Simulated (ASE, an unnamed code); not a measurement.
# How settings change the result for C6BrNF4 (C2/c) (96 atoms)

Aim: see how far forces, energy, pressure and gap of C6BrNF4 (C2/c) (96 atoms) move when the settings change, and what each change costs. A setting counts as converged where the r.m.s. difference of forces stays under 1 % of the r.m.s. force.

Calculated with the unnamed code; Kohn-Sham DFT, PBE, PAW (set soft_2), plane waves.

**1. The starting structure**

The cell holds 96 atoms: 48 C, 8 Br, 8 N and 32 F. Its edges and angles: a = 13.707 Å, b = 5.597 Å, c = 18.138 Å, α = 90.0°, β = 103.3°, γ = 90.0°. It derives from C6BrNF4 (C2/c), repeated 1×1×1. C6BrNF4, space group C2/c, structure from the Crystallography Open Database, 1 x 1 x 1 conventional cells; every coordinate displaced by a Gaussian of 0.02 Å.

Before any run, some limits are plain. The cell is under 6 Å thick along one periodic direction, so every atom has periodic images of itself close by, which move with it.

**2. Plane-wave single point**

The first run fixes the reference, at a cutoff of 420 eV.

Contents of input.yaml:

```yaml
crystal:
  lattice:
    - [13.707, 0.0, 0.0]
    - [0.0, 5.597, 0.0]
    - [-4.15847, 0.0, 17.65486]
  atoms:
    - { symbol: C, position: [0.0984, 0.91266, 0.10057] }
    - { symbol: C, position: [0.89861, 0.90891, 0.40326] }
    - { symbol: C, position: [0.59654, 0.40986, 0.0966] }
    - { symbol: C, position: [0.40026, 0.40987, 0.40248] }
    - { symbol: C, position: [0.89837, 0.08494, 0.90235] }
    - { symbol: C, position: [0.1006, 0.08013, 0.59879] }
    - { symbol: C, position: [0.40077, 0.5867, 0.90214] }
    - { symbol: C, position: [0.59496, 0.59725, 0.59818] }
    - { symbol: C, position: [0.99833, 0.9372, 0.10817] }
    - { symbol: C, position: [0.99692, 0.93108, 0.38857] }
    - { symbol: C, position: [0.50088, 0.43614, 0.10746] }
    - { symbol: C, position: [0.49834, 0.43312, 0.39075] }
    - { symbol: C, position: [0.99772, 0.07576, 0.89164] }
    - { symbol: C, position: [0.99888, 0.06744, 0.6053] }
    - { symbol: C, position: [0.49741, 0.56718, 0.89186] }
    - { symbol: C, position: [0.50366, 0.57097, 0.61094] }
    - { symbol: C, position: [0.97909, 0.10588, 0.15407] }
    - { symbol: C, position: [0.02448, 0.1127, 0.34426] }
    - { symbol: C, position: [0.47824, 0.61334, 0.15335] }
    - { symbol: C, position: [0.52513, 0.61412, 0.34575] }
    - { symbol: C, position: [0.02374, 0.89029, 0.84603] }
    - { symbol: C, position: [0.97966, 0.89761, 0.65612] }
    - { symbol: C, position: [0.5214, 0.38729, 0.84421] }
    - { symbol: C, position: [0.47848, 0.39027, 0.65542] }
    - { symbol: C, position: [0.04734, 0.27837, 0.18854] }
    - { symbol: C, position: [0.95156, 0.27412, 0.31272] }
    - { symbol: C, position: [0.54738, 0.77468, 0.18869] }
    - { symbol: C, position: [0.45204, 0.77241, 0.3095] }
    - { symbol: C, position: [0.95107, 0.71969, 0.8089] }
    - { symbol: C, position: [0.0495, 0.72383, 0.68916] }
    - { symbol: C, position: [0.45109, 0.2253, 0.81264] }
    - { symbol: C, position: [0.54721, 0.22265, 0.68935] }
    - { symbol: C, position: [0.1441, 0.25133, 0.17652] }
    - { symbol: C, position: [0.85486, 0.25846, 0.3243] }
    - { symbol: C, position: [0.64365, 0.75502, 0.17621] }
    - { symbol: C, position: [0.3555, 0.76226, 0.32163] }
    - { symbol: C, position: [0.85855, 0.74408, 0.82348] }
    - { symbol: C, position: [0.14402, 0.74891, 0.67878] }
    - { symbol: C, position: [0.3552, 0.24938, 0.82195] }
    - { symbol: C, position: [0.64429, 0.24632, 0.67547] }
    - { symbol: C, position: [0.17192, 0.0678, 0.13176] }
    - { symbol: C, position: [0.83332, 0.07888, 0.36661] }
    - { symbol: C, position: [0.66721, 0.57929, 0.13302] }
    - { symbol: C, position: [0.33178, 0.57639, 0.36683] }
    - { symbol: C, position: [0.82999, 0.91909, 0.86808] }
    - { symbol: C, position: [0.16945, 0.92334, 0.63358] }
    - { symbol: C, position: [0.3278, 0.42142, 0.86669] }
    - { symbol: C, position: [0.66979, 0.41694, 0.63047] }
    - { symbol: Br, position: [0.13238, 0.6766, 0.03521] }
    - { symbol: Br, position: [0.86905, 0.67234, 0.46471] }
    - { symbol: Br, position: [0.63229, 0.17208, 0.03566] }
    - { symbol: Br, position: [0.37015, 0.16829, 0.4659] }
    - { symbol: Br, position: [0.8697, 0.32102, 0.96606] }
    - { symbol: Br, position: [0.13329, 0.32671, 0.53401] }
    - { symbol: Br, position: [0.36983, 0.82312, 0.9653] }
    - { symbol: Br, position: [0.63257, 0.82485, 0.53418] }
    - { symbol: "N", position: [0.02428, 0.4951, 0.22452] }
    - { symbol: "N", position: [0.97353, 0.48679, 0.27373] }
    - { symbol: "N", position: [0.52546, 0.9897, 0.22402] }
    - { symbol: "N", position: [0.4772, 0.98529, 0.27503] }
    - { symbol: "N", position: [0.97489, 0.50479, 0.77518] }
    - { symbol: "N", position: [0.02567, 0.51539, 0.72272] }
    - { symbol: "N", position: [0.47596, 0.00795, 0.77533] }
    - { symbol: "N", position: [0.52532, 0.00695, 0.72367] }
    - { symbol: F, position: [0.93008, 0.77782, 0.07495] }
    - { symbol: F, position: [0.06863, 0.77763, 0.42676] }
    - { symbol: F, position: [0.43199, 0.28644, 0.07466] }
    - { symbol: F, position: [0.56981, 0.27631, 0.42539] }
    - { symbol: F, position: [0.07003, 0.21637, 0.92637] }
    - { symbol: F, position: [0.93207, 0.22622, 0.57503] }
    - { symbol: F, position: [0.56923, 0.71657, 0.92477] }
    - { symbol: F, position: [0.43048, 0.71944, 0.57295] }
    - { symbol: F, position: [0.88593, 0.12738, 0.16] }
    - { symbol: F, position: [0.11861, 0.12184, 0.3387] }
    - { symbol: F, position: [0.38173, 0.62999, 0.15855] }
    - { symbol: F, position: [0.61897, 0.62514, 0.3398] }
    - { symbol: F, position: [0.11647, 0.8743, 0.83897] }
    - { symbol: F, position: [0.88378, 0.87511, 0.65865] }
    [... 12 atom lines left out ...]
    - { symbol: F, position: [0.76177, 0.5692, 0.122] }
    - { symbol: F, position: [0.2394, 0.56828, 0.37824] }
    - { symbol: F, position: [0.73561, 0.93583, 0.87577] }
    - { symbol: F, position: [0.26325, 0.93605, 0.62313] }
    - { symbol: F, position: [0.23735, 0.435, 0.87367] }
    - { symbol: F, position: [0.76158, 0.43189, 0.62289] }
kpoints:
  mp_grid: { grid: [1, 3, 1] }
hamiltonian:
  xc: pbe
scf:
  occupations: { method: gaussian, width: 0.05 }
output:
  forces: true
  stress: true
  populations: true
  dos:
    method: { smearing: { sigma: 0.15 } }
    de: 0.1
    projected: { site_lists: { Br: [Br], C: [C], F: [F], "N": ["N"] } }
  eigenvalues: true
  write_density: true
  write_potential: true
  volumetric_format: npy
  elf: true
```

The run is started by

```
$ dft run input.yaml --threads 4 --pin off --max-ram 15872MiB --backend cpu --events-out ev --progress --plain --runs-dir out
```

Numbers of over 12 decimals in the logs are rounded to 6 here.

Output:

```text
Engine: dft, aarch64-unknown-linux-gnu
Pseudopotentials: kind: paw
Pseudopotential: C, paw, valence charge 4, recommended cutoff 420 eV (normal), C.paw
Pseudopotential: Br, paw, valence charge 7, recommended cutoff 420 eV (normal), Br.paw
Pseudopotential: N, paw, valence charge 5, recommended cutoff 420 eV (normal), N.paw
Pseudopotential: F, paw, valence charge 7, recommended cutoff 420 eV (normal), F.paw
[... 5 lines on functional and potentials left out ...]
Crystal: 96 atoms, lattice volume = 1354.447 Å³
Basis set: ecut = 420 eV, 26507 PW (Γ), exchange–correlation on 192×80×250 points (8 copies of the dense FFT grid, shifted against one another)
Bands: 352, of which v1, the nominal top of the filled ones, is band 256 counted from 1 (255 counted from 0)
Symmetry: 1 space group operations
Space group: P1 (ITA 1), of the structure as read, at distance tolerance 1.1e-4 Å
k-points: 2 of 3 (time reversal used)
[... 9 lines on functional and potentials left out ...]
Initial density: superposition of atomic densities (neutral atoms: chi_scale 0, normalization atom), corrected by the library's trained network
Initial wavefunctions: pseudopotential atomic-orbital guess
Functional: x = pbe(κ = 0.804, μ = 0.219515), c = pbe(β = 0.066725)
SCF iter   1: F=—  HF=-63200.531156 eV  |F-HF|=—  |Δ(HF+E_count)|=         —  Δρ=4.97e-3  dr2=2.16e-1  ethr=1.77e-3  ⟨swp⟩=5.5  Hψ=2938  notcnv=0  defer=105
preconditioner: auto → Resta (q_TF=auto, 2.320 Å⁻¹)  ε∞=3.3  [insulator: Δε(μ)=1.788 eV  Ē_g=14.182 eV  σ=0.050 eV  W_gap=1.00  n_scr=280 (ndim 8)  ℏωp=21.4 eV  f_vac=0.200  D(μ)=0.00/eV (n_scr^D=0)  ε∞_Penn≈3.3]
SCF iter   2: F=—  HF=-63200.531675 eV  |F-HF|=—  |Δ(HF+E_count)|=   5.19e-4  Δρ=2.31e-3  dr2=3.89e-2  ethr=4.23e-5  ⟨swp⟩=2.0  Hψ=1260  notcnv=0  defer=156
SCF iter   3: F=—  HF=-63200.539831 eV  |F-HF|=—  |Δ(HF+E_count)|=   8.16e-3  Δρ=8.16e-4  dr2=7.33e-3  ethr=7.60e-6  ⟨swp⟩=2.0  Hψ=968  notcnv=0  defer=156
SCF iter   4: F=—  HF=-63200.541222 eV  |F-HF|=—  |Δ(HF+E_count)|=   1.39e-3  Δρ=3.03e-4  dr2=1.30e-3  ethr=1.43e-6  ⟨swp⟩=2.0  Hψ=1002  notcnv=0  defer=156
SCF iter   5: F=—  HF=-63200.541371 eV  |F-HF|=—  |Δ(HF+E_count)|=   1.49e-4  Δρ=1.58e-4  dr2=4.07e-4  ethr=2.54e-7  ⟨swp⟩=2.0  Hψ=966  notcnv=0  defer=156
SCF iter   6: F=—  HF=-63200.541391 eV  |F-HF|=—  |Δ(HF+E_count)|=   2.06e-5  Δρ=5.76e-5  dr2=5.50e-5  ethr=7.96e-8  ⟨swp⟩=2.0  Hψ=964  notcnv=0  defer=156
SCF iter   7: F=—  HF=-63200.540982 eV  |F-HF|=—  |Δ(HF+E_count)|=   4.09e-4  Δρ=2.19e-5  dr2=8.56e-6  ethr=1.07e-8  ⟨swp⟩=2.0  Hψ=990  notcnv=0  defer=156
SCF iter   8: F=—  HF=-63200.540984 eV  |F-HF|=—  |Δ(HF+E_count)|=   1.67e-6  Δρ=1.09e-5  dr2=1.88e-6  ethr=1.67e-9  ⟨swp⟩=2.0  Hψ=974  notcnv=0  defer=156
SCF iter   9: F=—  HF=-63200.540984 eV  |F-HF|=—  |Δ(HF+E_count)|=   1.30e-7  Δρ=5.03e-6  dr2=3.88e-7  ethr=3.66e-10  ⟨swp⟩=2.0  Hψ=968  notcnv=0  defer=156
SCF iter  10: F=-63200.540984 eV  HF=-63200.540984 eV  |F-HF|=8.41e-9  |Δ(HF+E_count)|=   1.37e-8  Δρ=1.74e-6  dr2=5.36e-8  ethr=1.95e-11  ⟨swp⟩=21.0  Hψ=6629  notcnv=0
SCF 1 converged in 10 iterations: F = -63200.540984 eV  dr2 = 5.36e-8
  greatest PAW one-centre occupation: 0.933 electrons in one spin orbital (limit 2), on the F atom at site 94 (counted from 0), in its partial waves of l = 0
SCF converged after 10 iterations
Free energy (F): -63200.540984 eV
Harris-Foulkes:  -63200.540984 eV  (|F-HF|=8.41e-9)
Internal energy: -63200.540984 eV  (E = F + TS)
E sigma→0 (E₀):  -63200.540984 eV
Fermi energy:    2.974010 eV
--- Per-component energies (eV) ---
  E_band       = -3876.859651
  E_kinetic    = 13023.519745
  E_local      = -41656.993502  (includes V_loc(G=0)·N_el)
  E_nonlocal   = 4591.768636
  E_hartree    = 15164.993039
  E_xc         = -7393.477309
  E_vxc        = -7484.798328  (∫ρ·V_xc dr)
  E_paw        = -30172.032214  (= ΣΔE_a)
  E_vpaw       = -2680.413959  (= ΣTr[D̂ρ^β])
  E_aug_tail   = 0.066938  (compensation charges beyond the density's cutoff)
  E_ewald      = -16758.386318
  E_smearing   = -0.000000  (= −TS)
  E_closure    = -0.000000  (closes the sum)
  Σ components = -63200.540984   (vs F -63200.540984, Δ=0.00e0)
--- Forces (eV/Å), atoms counted from 1 ---
  atom   1  C     -0.73820676    -1.57642953    -1.66755892
  atom   2  C      3.03936976     0.42469740    -0.87094014
  atom   3  C      0.71343034     0.70123074     0.35015205
  atom   4  C      1.66653081    -0.12336891    -0.00796775
  atom   5  C      2.09243739     0.93759692     0.57461368
  atom   6  C     -2.30586591     2.64166930    -2.16085981
  atom   7  C     -0.01846096    -0.08654482     0.10367041
  atom   8  C      3.97381800    -1.50715787     0.17744061
  atom   9  C      2.69470300    -2.31400980    -1.13533736
  atom  10  C     -0.50760592    -0.98946616     1.38411724
  atom  11  C      0.97483507    -0.16964432     0.07840328
  atom  12  C     -0.01239324    -0.48865997     0.40504758
  atom  13  C     -0.75028062    -2.34764676    -1.34017427
  atom  14  C      2.48591154    -0.80577658     1.58775979
[...]
atom  95  F     -2.78827266     0.15224044     0.38487299
  atom  96  F      1.40178707     0.12524057    -0.39493127
  max |Σ_I F_I| component: 6.20e-5 eV/Å
--- Stress (GPa, compression-positive) ---
        4.636921       0.004812       0.584318
        0.004812       2.927741       0.353224
        0.584317       0.353224       1.933682
  P = ⅓ Tr σ = 3.1661 GPa (31.661 kbar)
--- Band table (eV) ---
  k-point 0: bands = ["-24.7217", "-24.6355", "-24.4865", "-24.4752", [... 336 levels ...], "11.6526", "11.6788", "11.7470", "11.7893", "11.8227", "11.8606", "11.9922", "12.0247", "12.0643", "12.0733", "12.1876", "12.2537"]
  k-point 1: bands = ["-24.7194", "-24.6341", "-24.4834", "-24.4751", [... 336 levels ...], "11.5285", "11.5732", "11.6986", "11.7272", "11.8486", "11.9070", "11.9612", "11.9846", "12.0349", "12.0941", "12.1373", "12.1732"]
--- Löwdin populations: 96 sites ---
  site symbol       q [e]
     0      C      4.0796
     1      C      4.1013
     2      C      4.0969
[...]
95      F      7.1756
  spilling = 0.009641 (of n_electrons = 512.000000)
```

It took 60 s on 4 threads of Arm Neoverse V2, shared host; peak memory 3.6 GiB.

In the SCF lines HF is the Harris–Foulkes energy and dr2 the Hartree energy of the density residual, in eV; the loop may stop once dr2 is under the threshold and the program's other checks hold. Hψ counts applications of the Hamiltonian.

Numbers from this run:

| Property | Result |
| --- | --- |
| free energy | -63200.5410 eV |
| free energy per atom | -658.3390 eV/atom |
| SCF cycles | 10 |
| pressure | 3.166 GPa |
| r.m.s. force component | 1.067 eV/Å |
| longest force | 4.742 eV/Å |
| Fermi energy | 2.974 eV |
| gap (highest filled to lowest empty level) | 1.666 eV |
| spilling of the projection | 0.009641 |

The r.m.s. force component of 1.1 eV/Å and the pressure of 3.2 GPa set the scale for the differences below.

**3. K-mesh 2×4×2**

A denser mesh tests the sampling of the Brillouin zone.

input.yaml, the sections that differ from step 2:

```yaml
kpoints:
  mp_grid: { grid: [2, 4, 2] }
output:
  forces: true
  stress: true
  populations: true
  dos:
    method: { smearing: { sigma: 0.1 } }
    de: 0.1
    projected: { site_lists: { Br: [Br], C: [C], F: [F], "N": ["N"] } }
  eigenvalues: true
# crystal, hamiltonian, scf: as in step 2
```

Output:

```text
[...]
Crystal: 96 atoms, lattice volume = 1354.447 Å³
Basis set: ecut = 420 eV, 26507 PW (Γ), exchange–correlation on 192×80×250 points (8 copies of the dense FFT grid, shifted against one another)
Bands: 352, of which v1, the nominal top of the filled ones, is band 256 counted from 1 (255 counted from 0)
Symmetry: 1 space group operations
[...]
k-points: 12 of 16 (time reversal used)
[...]
SCF iter   1: F=—  HF=-63200.533484 eV  |F-HF|=—  |Δ(HF+E_count)|=         —  Δρ=4.97e-3  dr2=2.16e-1  ethr=1.77e-3  ⟨swp⟩=5.3  Hψ=17361  notcnv=0  defer=731
[...]
SCF iter   9: F=—  HF=-63200.545715 eV  |F-HF|=—  |Δ(HF+E_count)|=   1.19e-7  Δρ=5.19e-6  dr2=4.16e-7  ethr=3.75e-10  ⟨swp⟩=2.0  Hψ=5808  notcnv=0  defer=951
SCF iter  10: F=-63200.545715 eV  HF=-63200.545715 eV  |F-HF|=1.01e-8  |Δ(HF+E_count)|=   2.21e-8  Δρ=1.79e-6  dr2=5.68e-8  ethr=1.95e-11  ⟨swp⟩=16.0  Hψ=25539  notcnv=0
SCF 1 converged in 10 iterations: F = -63200.545715 eV  dr2 = 5.68e-8
[...]
SCF converged after 10 iterations
Free energy (F): -63200.545715 eV
[...]
Internal energy: -63200.545715 eV  (E = F + TS)
E sigma→0 (E₀):  -63200.545715 eV
Fermi energy:    2.971631 eV
[...]
Σ components = -63200.545715   (vs F -63200.545715, Δ=0.00e0)
--- Forces (eV/Å), atoms counted from 1 ---
  atom   1  C     -0.73874944    -1.57658135    -1.66736049
  atom   2  C      3.03976970     0.42466412    -0.87099049
  atom   3  C      0.71300866     0.70115630     0.35024119
  atom   4  C      1.66709033    -0.12362192    -0.00800328
[...]
atom  96  F      1.40142281     0.12518999    -0.39488338
  max |Σ_I F_I| component: 6.86e-5 eV/Å
--- Stress (GPa, compression-positive) ---
        4.627447       0.004909       0.584305
        0.004909       2.928534       0.353281
        0.584304       0.353281       1.929962
  P = ⅓ Tr σ = 3.1620 GPa (31.620 kbar)
--- Band table (eV; the first three rows and the last of 12) ---
[...]
--- Löwdin populations: 96 sites ---
  site symbol       q [e]
     0      C      4.0796
     1      C      4.1013
     2      C      4.0969
[...]
95      F      7.1756
  spilling = 0.009641 (of n_electrons = 512.000000)
```

Wall time 4.8 min (4 threads); peak memory 9.5 GiB; 19 min of CPU time.

Forces differ from the reference by 0.55 meV/Å r.m.s., 0.051 % of their size, well within a tolerance of 1 %; the gap by -0.0055 eV. It took 4.8 min and 10 cycles; the reference's time can't be set against it, since the two runs asked for unlike analyses.

**4. Functional PBEsol**

PBEsol restores the gradient expansion of exchange for slowly varying densities and usually gives shorter bonds in solids than PBE.

This step: Kohn-Sham DFT, PBEsol, PAW (set soft_2), plane waves (unnamed code).

Changes to input.yaml since step 3:

```diff
@@ -8,5 +8,5 @@
 kpoints:
-  mp_grid: { grid: [2, 4, 2] }
+  mp_grid: { grid: [1, 3, 1] }
 hamiltonian:
-  xc: pbe
+  xc: pbesol
 scf:
```

Output:

```text
[...]
Crystal: 96 atoms, lattice volume = 1354.447 Å³
Basis set: ecut = 420 eV, 26507 PW (Γ), exchange–correlation on 192×80×250 points (8 copies of the dense FFT grid, shifted against one another)
Bands: 352, of which v1, the nominal top of the filled ones, is band 256 counted from 1 (255 counted from 0)
Symmetry: 1 space group operations
[...]
k-points: 2 of 3 (time reversal used)
[...]
SCF iter   1: F=—  HF=-62327.399661 eV  |F-HF|=—  |Δ(HF+E_count)|=         —  Δρ=8.71e-3  dr2=6.33e-1  ethr=1.77e-3  ⟨swp⟩=5.5  Hψ=2934  notcnv=0  defer=106
[...]
SCF iter  10: F=—  HF=-62327.278433 eV  |F-HF|=—  |Δ(HF+E_count)|=   1.46e-7  Δρ=2.87e-6  dr2=1.23e-7  ethr=1.84e-10  ⟨swp⟩=2.0  Hψ=972  notcnv=0  defer=184
SCF iter  11: F=-62327.278433 eV  HF=-62327.278433 eV  |F-HF|=1.34e-8  |Δ(HF+E_count)|=   8.54e-8  Δρ=1.55e-6  dr2=3.22e-8  ethr=1.95e-11  ⟨swp⟩=16.5  Hψ=4170  notcnv=0
SCF 1 converged in 11 iterations: F = -62327.278433 eV  dr2 = 3.22e-8
[...]
SCF converged after 11 iterations
Free energy (F): -62327.278433 eV
[...]
Internal energy: -62327.278433 eV  (E = F + TS)
E sigma→0 (E₀):  -62327.278433 eV
Fermi energy:    2.929460 eV
[...]
Σ components = -62327.278433   (vs F -62327.278433, Δ=0.00e0)
--- Forces (eV/Å), atoms counted from 1 ---
  atom   1  C     -0.74501300    -1.60631451    -1.70833325
  atom   2  C      3.01446968     0.35802286    -0.81362278
  atom   3  C      0.74429703     0.65351031     0.30293472
  atom   4  C      1.64869958    -0.17865543     0.04431529
[...]
atom  96  F      0.99524989     0.10783211    -0.34692891
  max |Σ_I F_I| component: 4.16e-5 eV/Å
--- Stress (GPa, compression-positive) ---
        1.911991       0.007550       0.732388
        0.007549       0.936401       0.352438
        0.732387       0.352438       0.266573
  P = ⅓ Tr σ = 1.0383 GPa (10.383 kbar)
--- Band table (eV) ---
[...]
--- Löwdin populations: 96 sites ---
  site symbol       q [e]
     0      C      4.0797
     1      C      4.1016
     2      C      4.0970
[...]
95      F      7.1702
  spilling = 0.009505 (of n_electrons = 512.000000)
```

Wall time 57 s (4 threads); peak memory 3.7 GiB.

Forces differ from the reference by 168 meV/Å r.m.s., 16 % of their size; the pressure by -2.1 GPa and the gap by -0.042 eV.

(Continued in part 2 of 3.)

[Logs are printed without paths, hosts, clocks, repeated set-up lines and the standing remarks that a program may print on its own settings, such as how far it seeks lower states.]

[Hosts, paths, dates, database ids (printed as entryN), source tags and the programs' standing remarks are cut or masked in the printed files.]
